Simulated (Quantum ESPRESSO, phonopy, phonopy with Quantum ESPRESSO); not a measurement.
Entries from a set of simulations; values are calculated unless marked as measured.

```xyz
2
Lattice="0.000 2.903 2.903 2.903 0.000 2.903 2.903 2.903 0.000" Properties=species:S:1:pos:R:3 pbc="T T T" subject="InP (F-43m): phonons against volume" method="DFT LDA, scalar-relativistic, plane waves, GBRV ultrasoft pseudopotentials" program="Quantum ESPRESSO 7.5, phonopy with Quantum ESPRESSO 4.10.0 / 7.5 and phonopy 4.10.0" settings_of_one_run="cutoff 40 Ry, 6×6×6 k-mesh, fixed occupations, 2×2×2 supercell, supercell k mesh 3×3×3, displacement 0.02 Å" notes="The database entry behind the starting cell differs from later determinations by our own check (0.1 to 0.3 % short, probably kX units). The q-mesh is coarse, and the expansion can converge slowly with it. The printed pressures lie 0.62 GPa below −dE/dV of the same runs on average, in a series that spans 5.6 GPa: energy and stress disagree, as they do when the basis is incomplete, so the pressures are not converged." volume_expansion_coefficient_at_300_k="8.99 1e-6/K" isothermal_bulk_modulus_at_300_k="67.79 GPa" c_p_at_300_k="22.60 J/mol-atom/K" grueneisen_parameter_at_300_k="0.404" mean_mode_grueneisen_parameter_at_300_k="0.345"
In    0.000    0.000    0.000
P     1.452    1.452    1.452
```

Wall times in the study that this comes from, which may hold more runs than are used here (LDA, InP, cutoff 40 Ry), on shared hosts:

| program | run | atoms | k-mesh | supercell | hardware | runs | wall time |
| --- | --- | --- | --- | --- | --- | --- | --- |
| Quantum ESPRESSO's pw.x | SCF | 2 | 6×6×6 | – | 8 MPI ranks of Arm Neoverse N1 | 7 | 2.6 to 3.4 s each |
| Quantum ESPRESSO's pw.x | cell relaxation | 2 | 6×6×6 | – | 8 MPI ranks of Arm Neoverse N1 | 1 | 11 s |
| Quantum ESPRESSO's ph.x | phonons by linear response | 2 | 6×6×6 | – | 8 MPI ranks of Arm Neoverse N1 | 6 | 43 to 49 s each |
| Quantum ESPRESSO's pw.x | SCF | 16 in the unit cell | 3×3×3 | 2×2×2 | 4 MPI ranks of Arm Neoverse N1 | 4 | 3.8 to 4.3 min each |
| Quantum ESPRESSO's pw.x | SCF | 16 in the unit cell | 4×4×4 | 2×2×2 | 4 MPI ranks of Arm Neoverse N1 | 3 | 7.9 to 8.3 min each |

Each time is that of one step. Some steps read the files of earlier runs, which need not all be listed here.

[Logs are printed without paths, hosts, clocks, repeated set-up lines and the standing remarks that a program may print on its own settings, such as how far it seeks lower states.]

[Hosts, paths, dates, database ids (printed as entryN), source tags and the programs' standing remarks are cut or masked in the printed files.]

[A step with changed settings may run another functional than the one named; its input shows which.]
